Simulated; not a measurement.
# Charge state −1 of H_C in SiC (F-43m), part 2 of 2

How does the lattice of SiC (F-43m) respond to H_C at charge −1, and which states lie at the filling edge? The model is a cell of 54 host atoms with 1 C taken out and 1 H put in.

Plane-wave PAW DFT, r2SCAN and PBEsol; relaxation and single points of a defect supercell at fixed charge in a uniform background.

So far: Set-up; Relaxation, r2SCAN.

### 3. Single point on the relaxed structure

Level of this step: plane-wave PAW DFT, r2SCAN; single point of a charged defect supercell on the structure relaxed with r2SCAN.

This run also reports how far each state near the gap is spread, and the spin density at the nuclei.

Input file qm1_M2.point/input.yaml:

```yaml
crystal:
  checkpoint: "../qm1_M2.relax.run"
  host: checkpoint
total_charge: -1
basis:
  ecutwfc: 500
  xc_grid: 2
hamiltonian:
  xc: r2scan
kpoints:
  mp_grid: { grid: [2, 2, 2], shift: [0.5, 0.5, 0.5] }
magnetization:
  spin_polarized: true
  initial_magnetization: 2
  spin_locking: { lock_magnetization: hard }
scf:
  occupations: { method: fixed }
  max_iter: 80
output:
  forces: true
  eigenvalues: true
  charged_corrections:
    epsilon: 7.01
    static_epsilon: 10.34
    defect_position: [0.416667, 0.416667, 0.416667]
  eigenstates: { localisation: true }
  populations: true
  efg: {}
checkpoint:
  read: "../qm1_M2.relax.run"
  write: "../qm1_M2.point.run"
  compress: false
  write_wavefunctions: false
  write_every: 100000
```

Command:

```
$ dft run input.yaml --threads 4 --pin off --max-ram 7536MiB --backend cpu --events-out ev --progress --plain --runs-dir out
```

Numbers of over 12 decimals in the logs are rounded to 6 here.

Output:

```text
[...]
crystal.checkpoint: the structure is that of <dir>, a `relax` run, at its step 14: its result, under r2scan at a charge of -1 e; 54 atoms read, 0 with a starting moment; crystal.structure_sha256 for this input is
[...]
Crystal: 54 atoms, lattice volume = 558.130 Å³
Basis set: ecut = 500 eV, 14163 PW (Γ), exchange–correlation on 144×144×144 points (8 copies of the dense FFT grid, shifted against one another)
Bands: 162, of which v1, the nominal top of the filled ones, is band 107 counted from 1 (106 counted from 0)
Symmetry: 1 space group operations
[...]
k-points: 4 of 8 (time reversal used)
[...]
Stability of the state it starts from, as read at its close in the collinear treatment: not read, because the mixer in use, unlike msr1, does not test its closes by its own steps (another_mixer); its run was given moments
Starting moments: Σ|m| = 2 μB on 54 of 54 sites; this step starts from the density that it was given
[...]
SCF iter   1: F=—  HF=-23813.834886 eV  |F-HF|=—  |Δ(HF+E_count)|=         —  Δρ=6.27e-7 (↑6.10e-7 ↓6.27e-7)  dr2=7.48e-9  dr2_τ=3.01e-11  dr2_m=2.84e-11  M=2.000 μB ∫|m|=2.154 μB  β_m=1.20  ethr=1.11e-11  ⟨swp⟩=3.5  Hψ=3054  notcnv=0
[...]
SCF iter   2: F=-23813.834886 eV  HF=-23813.834886 eV  |F-HF|=3.05e-9  |Δ(HF+E_count)|=   2.40e-9  Δρ=4.85e-7 (↑4.78e-7 ↓4.85e-7)  dr2=4.49e-9  dr2_τ=1.70e-11  dr2_m=3.75e-12  M=2.000 μB ∫|m|=2.154 μB  ethr=3.50e-12  ⟨swp⟩=2.0  Hψ=2164  notcnv=0
SCF 1 converged in 2 iterations: F = -23813.834886 eV  dr2 = 4.49e-9
[...]
this state was not tested for a lower state beside it, because the mixer in use, unlike msr1, does not test its closes by its own steps (another_mixer; see scf.mixing.algorithm and scf.lower_state_search)
SCF converged after 2 iterations
Magnetization: 2.0000 μB (108.0000 up, 106.0000 down)
Absolute magnetization: 2.1574 μB (∫|ρ↑−ρ↓|, with the PAW one-centre terms)
[...]
Per-site moments (μB) at R_I (Å): [(0.000343076, 0.777647), (-0.000805973, 0.777647), (0.011859, 0.777786), [... 51 left out ...]
Free energy (F): -23813.834886 eV
[...]
Internal energy: -23813.834886 eV  (E = F + TS)
E sigma→0 (E₀):  -23813.834886 eV
Fermi energy:    11.467617 (↑ 11.601136, ↓ 10.018737) eV
[...]
--- Forces (eV/Å), atoms counted from 1 ---
  atom   1  Si    -0.00230802    -0.00288625     0.00244391
  atom   2  C     -0.00304874    -0.00286747     0.00590827
  [... 7 atoms left out ...]
  atom  10  C      0.00253403     0.00396747    -0.00083686
  [... 5 atoms left out ...]
  atom  16  C      0.00368573     0.00065509    -0.00314541
  [... 5 atoms left out ...]
  atom  22  C      0.00101413    -0.00096958     0.00164459
  [... 4 atoms left out ...]
  atom  27  Si    -0.00383760    -0.00299315    -0.00681701
  atom  28  H     -0.01563131    -0.01085008     0.00004151
  atom  29  Si     0.00248008    -0.00843950     0.01298629
  atom  30  C      0.00165408     0.00026905     0.00258799
  [... 2 atoms left out ...]
  atom  33  Si     0.01880673    -0.00267602    -0.00623065
  [... 6 atoms left out ...]
  atom  40  C      0.00674479    -0.00398490    -0.00323640
  [... 4 atoms left out ...]
  atom  45  Si     0.00662480     0.00325217    -0.00303413
  [... 9 atoms left out ...]
  max |Σ_I F_I| component: 6.40e-3 eV/Å
--- PAW observables at the nuclei: V_zz in 10²¹ V/m², potentials from the cell's mean, atoms counted from 1 ---
  [... 18 lines on atoms farther from the defect left out ...]
  atom  10  C  V_zz =    -0.171261   η = 0.6896   by run symmetry: allowed
            electrostatic potential = -418.500939 V   contact ρ = 864.769785 e/Å³   contact ρ_s (e/Å³): all electrons +0.223303, valence +0.239285
  [... 10 lines on atoms farther from the defect left out ...]
  atom  16  C  V_zz =    +0.332374   η = 0.4970   by run symmetry: allowed
[...]
atom  22  C  V_zz =    -0.169415   η = 0.6473   by run symmetry: allowed
[...]
atom  27  Si V_zz =    +2.409871   η = 0.2651   by run symmetry: allowed
[...]
atom  28  H  V_zz =    +2.109771   η = 0.0047   by run symmetry: allowed
[...]
atom  29  Si V_zz =    +2.557241   η = 0.1826   by run symmetry: allowed
[...]
atom  30  C  V_zz =    +0.378165   η = 0.3389   by run symmetry: allowed
[...]
atom  33  Si V_zz =    -1.622726   η = 0.4723   by run symmetry: allowed
[...]
atom  40  C  V_zz =    +0.329075   η = 0.5051   by run symmetry: allowed
[...]
atom  45  Si V_zz =    -1.597257   η = 0.4689   by run symmetry: allowed
[...]
--- Charged-cell corrections in eV (Makov–Payne, q = -1.000 e, ε = 7.010 of the electrons, 10.340 with the ions) ---
[...]
E_corr1          = +0.360301  (monopole, q²α_M/2εL)
  F Makov-Payne    = n/a  (the rows are of the electrons' constant alone; dft place-levels tells what screens the charge)
[...]
--- Band table (eV; the first three rows and the last of 8) ---
[...]
[... further k-points left out ...]
--- Löwdin populations: 54 sites ---
  site symbol       q [e]    m [muB]
     0     Si      2.9116     0.0017
     1      C      5.0298    -0.0002
  [... 7 atoms left out ...]
     9      C      5.0266     0.0366
  [... 5 atoms left out ...]
    15      C      5.0054     0.0594
  [... 5 atoms left out ...]
    21      C      5.0266     0.0366
  [... 4 atoms left out ...]
    26     Si      3.1430     0.3760
    27      H      1.1589    -0.0162
    28     Si      3.1109     0.3206
    29      C      5.0152     0.0399
  [... 2 atoms left out ...]
    32     Si      3.3930     0.3111
  [... 6 atoms left out ...]
    39      C      5.0060     0.0603
  [... 4 atoms left out ...]
    44     Si      3.3922     0.3074
  [... 9 atoms left out ...]
  spilling = 0.010784 (of n_electrons = 214.000000)
```

Run time: 52 s. Hardware: 4 threads of Arm Neoverse V1, shared host; peak memory 2.7 GiB; 3.4 min of CPU time.

From eigenstates.tsv, first k-point; energies on the run's zero. The participation number counts the atoms that a state is spread over, of 54; bands count from 0.

```csv
spin,band,energy (eV),occupation,participation,largest share on,share
down,100,8.417,1.00,36.2,C52,0.05
down,101,8.534,1.00,35.8,C54,0.06
down,102,8.553,1.00,33.5,C54,0.06
down,103,8.976,1.00,35.2,C50,0.05
down,104,8.987,1.00,35.6,C38,0.04
down,105,10.019,1.00,12.6,Si45,0.15
down,106,11.880,0.00,23.2,Si27,0.13
down,107,12.136,0.00,48.5,Si29,0.04
down,108,12.146,0.00,49.1,Si5,0.03
down,109,12.290,0.00,43.6,Si27,0.06
down,110,12.667,0.00,24.7,Si45,0.11
up,102,8.514,1.00,33.9,C54,0.06
up,103,8.934,1.00,34.5,C50,0.05
up,104,8.952,1.00,34.6,C14,0.04
up,105,9.676,1.00,14.8,H28,0.15
up,106,10.840,1.00,12.6,Si27,0.18
up,107,11.601,1.00,11.0,Si33,0.18
up,108,12.023,0.00,47.8,Si33,0.04
up,109,12.066,0.00,48.8,Si29,0.04
up,110,12.189,0.00,49.5,Si1,0.03
up,111,12.797,0.00,45.7,Si33,0.05
up,112,12.848,0.00,51.1,Si29,0.03
```

Under r2SCAN at the first k-point of a 2×2×2 shifted mesh, the highest filled state is spin up, spread over 11 of 54 atoms, and the lowest empty one, 0.28 eV above it, is spin down, spread over 23 of 54 atoms.

Valence electrons by atom (Löwdin), nearest atoms first, with the excess over far atoms of the same element, which can also hold differences between inequivalent host sites (the log counts sites from 0):

```csv
atom,distance from the centre (Å),electrons,excess
H28,1.05,1.159,-
Si45,1.79,3.392,0.484
Si33,1.79,3.393,0.485
Si27,1.88,3.143,0.235
Si29,1.94,3.111,0.203
C16,3.07,5.005,-0.024
C40,3.07,5.006,-0.024
C30,3.09,5.015,-0.014
```

The largest moments in the atoms' spheres: Si33 0.07, Si45 0.07, C40 0.05, C16 0.05, Si27 0.04, C26 0.04 μB.

Contact couplings A = (2/3) μ0 ge μB gN μN ρs / (2S h), for each element's most abundant magnetic isotope:

```csv
atom,isotope,distance from the centre (Å),contact spin density (e/Å³),A (MHz)
Si33,29Si,1.79,2.81,-185.3
Si45,29Si,1.79,2.77,-182.3
Si27,29Si,1.88,2.74,-180.4
Si29,29Si,1.94,2.08,-136.7
C40,13C,3.07,0.377,31.4
C16,13C,3.07,0.371,30.9
C26,13C,3.10,0.313,26.1
Si25,29Si,4.74,0.376,-24.8
Si3,29Si,4.75,0.362,-23.8
C30,13C,3.09,0.271,22.6
```

### 4. Single point, PBEsol

PBEsol on the same structure is run to see how far the result rests on the functional, though not on the errors that semilocal functionals share.

Input file qm1_M2.pbesol/input.yaml:

```yaml
crystal:
  checkpoint: "../qm1_M2.relax.run"
  host: checkpoint
total_charge: -1
basis:
  ecutwfc: 420
  xc_grid: 2
hamiltonian:
  xc: pbesol
kpoints:
  mp_grid: { grid: [2, 2, 2], shift: [0.5, 0.5, 0.5] }
magnetization:
  spin_polarized: true
  initial_magnetization: 2
  spin_locking: { lock_magnetization: hard }
scf:
  occupations: { method: fermi_dirac, width: 0.01 }
  max_iter: 80
output:
  forces: true
  eigenvalues: true
  charged_corrections:
    epsilon: 7.01
    static_epsilon: 10.34
    defect_position: [0.416667, 0.416667, 0.416667]
checkpoint:
  write: "../qm1_M2.pbesol.run"
  compress: false
  write_wavefunctions: false
  write_every: 100000
```

Output:

```text
[...]
Crystal: 54 atoms, lattice volume = 558.130 Å³
Basis set: ecut = 420 eV, 10969 PW (Γ), exchange–correlation on 128×128×128 points (8 copies of the dense FFT grid, shifted against one another)
Bands: 162, of which v1, the nominal top of the filled ones, is band 107 counted from 1 (106 counted from 0)
Symmetry: 1 space group operations
[...]
k-points: 4 of 8 (time reversal used)
[...]
Starting moments: Σ|m| = 2 μB on 54 of 54 sites
[...]
SCF iter   1: F=—  HF=-23250.691785 eV  |F-HF|=—  |Δ(HF+E_count)|=         —  Δρ=7.19e-2 (↑7.02e-2 ↓7.19e-2)  dr2=1.38e2  dr2_m=7.92e-2  M=2.000 μB ∫|m|=2.000 μB  β_m=0.30  ethr=3.10e-3  ⟨swp⟩=6.0  Hψ=5901  notcnv=0  defer=176
[...]
spin=Collinear: Kerker preconditioning applied to the charge; magnetization (m = ρ↑ − ρ↓) channel mixes plain (no charge-response kernel on spin).
[...]
atom   2  C      0.01244298     0.01296614    -0.02371118
  [... 7 atoms left out ...]
  atom  10  C      0.08219224     0.10310652     0.13367847
  [... 5 atoms left out ...]
  atom  16  C     -0.39408572     0.34715424    -0.18874891
  [... 5 atoms left out ...]
  atom  22  C      0.09870864     0.08121484     0.13866404
  [... 4 atoms left out ...]
  atom  27  Si    -0.48953015    -0.49777784    -0.38962108
  atom  28  H     -0.02004556    -0.01623620    -0.04716246
  atom  29  Si     0.45142524     0.43128353    -0.26396539
  atom  30  C     -0.06610822    -0.06637857     0.04927603
  [... 2 atoms left out ...]
  atom  33  Si    -0.01895434     0.14041259     0.64604015
  [... 6 atoms left out ...]
  atom  40  C      0.35474009    -0.40424861    -0.19022901
  [... 4 atoms left out ...]
  atom  45  Si     0.14756248    -0.03441523     0.66190617
  [... 9 atoms left out ...]
  max |Σ_I F_I| component: 7.29e-6 eV/Å
[...]
E_corr1          = +0.360301  (monopole, q²α_M/2εL)
[...]
--- Band table (eV; the first three rows and the last of 8) ---
[...]
[... further k-points left out ...]
[key lines of the parts left out:]
SCF converged after 10 iterations
Magnetization: 2.0000 μB (108.0000 up, 106.0000 down)
Free energy (F): -23208.404217 eV
Fermi energy:    11.016870 (↑ 11.157636, ↓ 10.330591) eV
```

Run time: 57 s. Hardware: 4 threads; peak memory 2.1 GiB; 3.6 min of CPU time.

The column dr2 measures how far the density is from self-consistency, as an energy; F and HF (Harris–Foulkes) agree once it is small.

Under PBEsol at a 2×2×2 shifted mesh the largest force component on this structure is 0.66 eV/Å, so it isn't at rest in these settings.

The largest moments in the atoms' spheres: Si33 0.04, Si45 0.04, Si27 0.04, C26 0.04, C30 0.04, Si29 0.03 μB.

From the caveats of place-levels on the r2SCAN run of this state at a 2×2×2 shifted mesh, each cut to its opening words:

- charge −1 (2 μB): it parts from the run at its places by a charge that spreads by about 1.5 Å along one vector (1.3 Å or more is wide), by its potential at epsilon 7.01, taken [...]
- charge −1 (2 μB): its alignment with the host at atomic sites is doubtful: the mean over the far sites moves by +0.0923 eV from their farther parts to their nearer, more than [...]
- charge −1 (2 μB): its moments are held at its close (magnetization.spin_locking), by a field of 0.020 eV a Bohr magneton, and its energy and levels are of the state that this [...]
- charge −1 (2 μB): filled levels lie above empty ones at the fixed electron count
- charge −1 (2 μB): flagged: stability check not made

### 5. Summary of results

- charge: −1
- total moment: 2.00 μB, locked in the input
- energy over the lowest state of this charge, uncorrected: 0.13 eV
- energy gained in the first finished relaxation of this state as set up: 2.38 eV, from the randomly displaced start
- largest displacement from the ideal sites (r2SCAN): 1.05 Å
- neighbours of H28 (r2SCAN): Si 1.55, Si 1.58, C 2.46, C 2.47, C 2.49, C 2.49 Å
- move of H28 off its site: 1.05 Å
- highest filled state at the first k-point: spin up, spread over 11 of 54 atoms
- lowest empty state at the first k-point: 0.28 eV above it, spin down, spread over 23 of 54 atoms

What this shows: At charge −1 the cell relaxes by 2.38 eV from its start (a figure that depends in part on that start) in its first finished relaxation; after the last one (r2SCAN) atoms stand up to 1.05 Å from the ideal sites; at the first k-point the highest filled state is spread over 11 of 54 atoms and the lowest empty one lies 0.28 eV above it. place-levels (r2SCAN) holds charge −1 at 0 μB (lowest) and 2 μB (0.13 eV over the lowest), and puts (0/−1) at 1.97 eV (with band filling) above the valence top, with a gap of 1.71 eV. Another run of this charge, with another spin or start, lies 0.13 eV lower under r2SCAN at a 2×2×2 shifted mesh, a margin that sampling or further relaxation can turn. The energy fell by 2.384 eV from the randomly displaced start; against the sites as typed, H28 ends farthest off, by 1.05 Å, once the mean shift is taken out. H28 ends 1.05 Å from where it was put, so the defect's name tells the start alone. Keep in mind: r2SCAN makes the gap too small and tends to spread out bound carriers.

[Logs are printed without paths, hosts, clocks, repeated set-up lines and the standing remarks that a program may print on its own settings, such as how far it seeks lower states.]

[Hosts, paths, dates, database ids (printed as entryN), source tags and the programs' standing remarks are cut or masked in the printed files.]

[A defect's name tells the site on which it was built; relaxed atoms can leave that site.]

[For some hosts the program warned that the k-mesh of the response run may be too coarse for force constants and the static dielectric constant; such warnings are not shown here.]
